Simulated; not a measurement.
# Be_Mg in MgF2 (P4_2/mnm), charge +1, part 2 of 2

Wanted: the geometry of Be_Mg at charge +1 in MgF2 (P4_2/mnm), and the states that it brings. We take a cell of 72 host atoms with 1 Mg taken out and 1 Be put in.

Plane-wave PAW DFT, PBEsol; relaxation and single points of a defect supercell at fixed charge in a uniform background.

So far: Starting point; Geometry, PBEsol.

### 3. Single point

Level of this step: plane-wave PAW DFT, PBEsol; single point of a charged defect supercell on the structure relaxed with PBEsol; PAW set soft_1.

The relaxed structure is kept and the sampling changed to a 2×2×2 shifted mesh. This run also reports how far each state near the gap is spread, and the spin density at the nuclei.

The sampling is now a 2×2×2 shifted mesh.

File qp1_M1.point/input.yaml:

```yaml
crystal:
  checkpoint: "../qp1_M1.relax.run"
  host: checkpoint
total_charge: 1
basis:
  ecutwfc: 420
  xc_grid: 2
hamiltonian:
  xc: pbesol
  pseudopotentials: { kind: paw, paw: { folder: soft_1 }, xc_functional: pbe }
kpoints:
  mp_grid: { grid: [2, 2, 2], shift: [0.5, 0.5, 0.5] }
magnetization:
  spin_polarized: true
  initial_magnetization: 1
  spin_locking: { lock_magnetization: hard }
scf:
  occupations: { method: fermi_dirac, width: 0.01 }
  max_iter: 60
output:
  forces: true
  eigenvalues: true
  charged_corrections:
    epsilon: [2.03, 2.03, 2.06]
    static_epsilon: [5.73, 5.73, 4.84]
    defect_position: [0.5, 0.5, 0.666667]
  eigenstates: { localisation: true }
  populations: true
  efg: {}
checkpoint:
  read: "../qp1_M1.relax.run"
  write: "../qp1_M1.point.run"
  compress: false
  write_wavefunctions: false
  write_every: 100000
```

Command:

```console
> dft run input.yaml --threads 4 --pin off --max-ram 7536MiB --backend cpu --events-out ev --progress --plain --runs-dir out
```

Numbers of over 12 decimals in the logs are rounded to 6 here.

Output:

```text
[...]
crystal.checkpoint: the structure is that of <dir>, a `relax` run, at its step 23: its result, under pbesol at a charge of 1 e; 72 atoms read, 0 with a starting moment; crystal.structure_sha256 for this input is
[...]
Crystal: 72 atoms, lattice volume = 791.292 Å³
Basis set: ecut = 420 eV, 15483 PW (Γ), exchange–correlation on 128×128×128 points (8 copies of the dense FFT grid, shifted against one another)
Bands: 356, of which v1, the nominal top of the filled ones, is band 284 counted from 1 (283 counted from 0)
Symmetry: 1 space group operations
[...]
k-points: 4 of 8 (time reversal used)
[...]
Starting moments: Σ|m| = 1 μB on 72 of 72 sites; this step starts from the density that it was given
[...]
SCF iter  10: F=-82609.027124 eV  HF=-82609.027124 eV  |F-HF|=4.37e-10  |Δ(HF+E_count)|=   3.61e-9  Δρ=4.12e-7 (↑2.92e-7 ↓4.12e-7)  dr2=1.98e-9  dr2_m=2.30e-10  M=1.000 μB ∫|m|=1.089 μB  ethr=1.00e-12  ⟨swp⟩=2.0  Hψ=5012  notcnv=0
SCF 1 converged in 10 iterations: F = -82609.027124 eV  dr2 = 1.98e-9
[...]
SCF converged after 10 iterations
Stability checked in part: among states of this total moment the steps that led to this state did not find it unstable. No probe was made; neither looks for a lower state of another moment (fixed_total_moment; see scf.lower_state_search)
Magnetization: 1.0000 μB (284.0000 up, 283.0000 down)
Absolute magnetization: 1.0897 μB (∫|ρ↑−ρ↓|, with the PAW one-centre terms)
[...]
Per-site moments (μB) at R_I (Å): [(-0.000141005, 0.821762), (-0.000178992, 0.824432), (0.011770, 0.814786), [... 69 left out ...]
Free energy (F): -82609.027124 eV
[...]
Internal energy: -82609.027037 eV  (E = F + TS)
E sigma→0 (E₀):  -82609.027081 eV
Entropy (-TS):   -0.000086 eV (-0.001 meV/atom)
Fermi energy:    1.975466 (↑ 5.731492, ↓ 1.943684) eV
[...]
--- Forces (eV/Å), atoms counted from 1 ---
  atom   1  Mg    -0.00153200    -0.00306884    -0.00443950
  atom   2  Mg     0.00386929     0.00386486    -0.00021444
  [... 12 atoms left out ...]
  atom  15  F     -0.01631113    -0.01714825    -0.00260669
  [... 12 atoms left out ...]
  atom  28  F      0.00211724    -0.00329517    -0.00242244
  [... 5 atoms left out ...]
  atom  34  F     -0.00267503    -0.00591614     0.00025722
  atom  35  F     -0.00435661    -0.00547097    -0.00059783
  [... 12 atoms left out ...]
  atom  48  F     -0.00381243     0.00217043    -0.00263824
  [... 5 atoms left out ...]
  atom  54  F     -0.00726315    -0.00333880     0.00027361
  [... 1 atom left out ...]
  atom  56  Mg     0.00063598     0.00018242    -0.01413877
  [... 5 atoms left out ...]
  atom  62  Mg     0.00332394     0.00376540     0.00564631
  [... 5 atoms left out ...]
  atom  68  Be     0.00383974     0.00209878     0.00815329
  [... 2 atoms left out ...]
  atom  71  F     -0.00143986     0.00092805     0.00118143
  [... 1 atom left out ...]
  max |Σ_I F_I| component: 1.66e-5 eV/Å
--- PAW observables at the nuclei: V_zz in 10²¹ V/m², potentials from the cell's mean, atoms counted from 1 ---
  [... 28 lines on atoms farther from the defect left out ...]
  atom  15  F  V_zz =    +6.639610   η = 0.5499   by run symmetry: allowed
            electrostatic potential = -734.923112 V   contact ρ = 3115.092452 e/Å³   contact ρ_s (e/Å³): all electrons +0.005685, valence +0.062201
  [... 24 lines on atoms farther from the defect left out ...]
  atom  28  F  V_zz =    +5.264545   η = 0.6239   by run symmetry: allowed
[...]
atom  34  F  V_zz =    +5.204827   η = 0.6120   by run symmetry: allowed
[...]
atom  35  F  V_zz =    -3.990769   η = 0.4776   by run symmetry: allowed
[...]
atom  48  F  V_zz =    +5.241050   η = 0.6220   by run symmetry: allowed
[...]
atom  54  F  V_zz =    +5.180221   η = 0.6088   by run symmetry: allowed
[...]
atom  56  Mg V_zz =    +1.448784   η = 0.3170   by run symmetry: allowed
[...]
atom  62  Mg V_zz =    +1.448615   η = 0.3157   by run symmetry: allowed
[...]
atom  68  Be V_zz =    +0.067240   η = 0.7552   by run symmetry: allowed
[...]
atom  71  F  V_zz =    -2.595537   η = 0.4741   by run symmetry: allowed
[...]
F Makov-Payne    = n/a  (the rows are of the electrons' constant alone; dft place-levels tells what screens the charge)
[...]
--- Band table (eV; the first three rows and the last of 8) ---
[...]
[... further k-points left out ...]
--- Löwdin populations: 72 sites ---
  site symbol       q [e]    m [muB]
     0     Mg      8.3411    -0.0003
     1     Mg      8.3415    -0.0004
  [... 12 atoms left out ...]
    14      F      7.7287     0.0315
  [... 12 atoms left out ...]
    27      F      7.7191     0.0422
  [... 5 atoms left out ...]
    33      F      7.7181     0.0436
    34      F      7.7581     0.0234
  [... 12 atoms left out ...]
    47      F      7.7189     0.0426
  [... 5 atoms left out ...]
    53      F      7.7178     0.0440
  [... 1 atom left out ...]
    55     Mg      8.3408    -0.0006
  [... 5 atoms left out ...]
    61     Mg      8.3408    -0.0006
  [... 5 atoms left out ...]
    67     Be      0.3830    -0.0013
  [... 2 atoms left out ...]
    70      F      7.6540     0.1419
  [... 1 atom left out ...]
  spilling = 0.004389 (of n_electrons = 567.000000)
```

Run time: 2.9 min. Hardware: 4 threads of Arm Neoverse V2, shared host; peak memory 5.2 GiB; 11 min of CPU time.

The column dr2 measures how far the density is from self-consistency, as an energy; F and HF (Harris–Foulkes) agree once it is small.

Under PBEsol at a 2×2×2 shifted mesh the largest force component on this structure is 0.02 eV/Å.

States next to the filling edge at the first k-point, on the run's own zero (eigenstates.tsv). The participation number counts the atoms that a state is spread over, of 72; bands count from 0.

```tsv
spin	band	energy (eV)	occupation	participation	largest share on	share
down	277	1.713	1.00	38.0	F22	0.04
down	278	1.724	1.00	31.1	F35	0.06
down	279	1.750	1.00	24.1	F11	0.11
down	280	1.771	1.00	33.6	F35	0.05
down	281	1.785	1.00	28.3	F63	0.08
down	282	1.864	1.00	13.6	F71	0.24
down	283	2.021	0.00	27.0	F71	0.13
down	284	9.538	0.00	70.5	F22	0.02
down	285	10.745	0.00	55.6	F27	0.03
down	286	10.755	0.00	53.6	F3	0.03
down	287	10.869	0.00	63.2	F57	0.03
up	278	1.664	1.00	34.4	F17	0.05
up	279	1.680	1.00	34.9	F53	0.05
up	280	1.714	1.00	32.9	F22	0.05
up	281	1.729	1.00	28.8	F63	0.09
up	282	1.740	1.00	37.6	F11	0.05
up	283	1.932	1.00	46.7	F30	0.03
up	284	9.531	0.00	70.5	F22	0.02
up	285	10.735	0.00	55.7	F27	0.03
up	286	10.746	0.00	53.6	F3	0.03
up	287	10.861	0.00	63.4	F57	0.03
up	288	11.741	0.00	63.2	F63	0.03
```

Under PBEsol at the first k-point of a 2×2×2 shifted mesh, the highest filled state is spin up, spread over 47 of 72 atoms, and the lowest empty one, 0.09 eV above it, is spin down, spread over 27 of 72 atoms.

Valence electrons by atom (Löwdin), nearest atoms first, with the excess over far atoms of the same element, which can also hold differences between inequivalent host sites (the log counts sites from 0):

```tsv
atom	distance from the centre (Å)	electrons	excess
Be68	0.17	0.383	-
F34	1.78	7.718	-0.045
F28	1.78	7.719	-0.044
F54	1.79	7.718	-0.045
F48	1.79	7.719	-0.044
F15	1.84	7.729	-0.035
F71	1.93	7.654	-0.109
Mg56	3.01	8.341	-0.001
```

The largest moments in the atoms' spheres: F71 0.13, F54 0.04, F34 0.04, F48 0.04, F28 0.04, F15 0.03 μB.

Isotropic hyperfine couplings from the contact spin densities (Fermi contact term with core polarisation, no dipolar part), the largest:

```tsv
atom	isotope	distance from the centre (Å)	contact spin density (e/Å³)	A (MHz)
F71	19F	1.93	0.0314	19.6
F54	19F	1.79	0.00909	5.7
F34	19F	1.78	0.00895	5.6
F48	19F	1.79	0.00865	5.4
F28	19F	1.78	0.00855	5.3
F15	19F	1.84	0.00568	3.5
F53	19F	3.55	0.00561	3.5
F35	19F	3.54	0.00558	3.5
F64	19F	4.13	0.00535	3.3
F66	19F	4.13	0.00534	3.3
```

From the caveats of place-levels on the PBEsol run of this state at a 2×2×2 shifted mesh, each cut to its opening words:

- charge +1 (1 μB): it parts from the run at its places by a charge that spreads by about 2.6 Å along one vector (1.6 Å or more is wide), by its potential at epsilon [2.03, 2.03, [...]
- charge +1 (1 μB): a band-filling correction moves a carrier to the host's band edge, which changes its energy by -0.295 eV

### 4. Summary of results

```
charge                                                                 : +1
total moment                                                           : 1.00 μB, locked in the input
energy gained in the first finished relaxation of this state as set up : 1.69 eV, from the randomly displaced start
largest displacement from the ideal sites                              : 0.23 Å
neighbours of Be68                                                     : F 1.68, F 1.79, F 1.79, F 1.79, F 1.79, F 2.09 Å
move of Be68 off its site                                              : 0.18 Å
highest filled state at the first k-point                              : spin up, spread over 47 of 72 atoms
lowest empty state at the first k-point                                : 0.09 eV above it, spin down, spread over 27 of 72 atoms
largest moment in an atom's sphere                                     : 0.13 μB on F71
```

What this shows: At charge +1 the cell relaxes by 1.69 eV from its start (a figure that depends in part on that start) in its first finished relaxation; after the last one (PBEsol) atoms stand up to 0.23 Å from the ideal sites; at the first k-point the highest filled state is spread over 47 of 72 atoms and the lowest empty one lies 0.09 eV above it. place-levels (PBEsol) holds charge +1 at 1 μB, and puts (+1/0) at 0.00 eV (with band filling) above the valence top, with a gap of 6.89 eV. The energy fell by 1.686 eV from the randomly displaced start; against the sites as typed, F28 ends farthest off, by 0.23 Å, once the mean shift is taken out. Against a neutral run at the same places, place-levels reads the difference in charge as wide (2.64 Å where it is widest against the cell, wide from 1.61 Å); the carrier so read can be that of either run. Under PBEsol at a 2×2×2 shifted mesh, the place-levels run that reads this state adds a band-filling term of -0.29 eV, which it does where it finds carriers beyond a band edge of the host. Under PBEsol the spin or a carrier reads as spread out; as far as it is, those hyperfine couplings shrink as the cell grows and aren't those of a centre alone. What this leaves open: PBEsol makes the gap too small and tends to spread out bound carriers.

[Logs are printed without paths, hosts, clocks, repeated set-up lines and the standing remarks that a program may print on its own settings, such as how far it seeks lower states.]

[Hosts, paths, dates, database ids (printed as entryN), source tags and the programs' standing remarks are cut or masked in the printed files.]

[A defect's name tells the site on which it was built; relaxed atoms can leave that site.]

[For some hosts the program warned that the k-mesh of the response run may be too coarse for force constants and the static dielectric constant; such warnings are not shown here.]
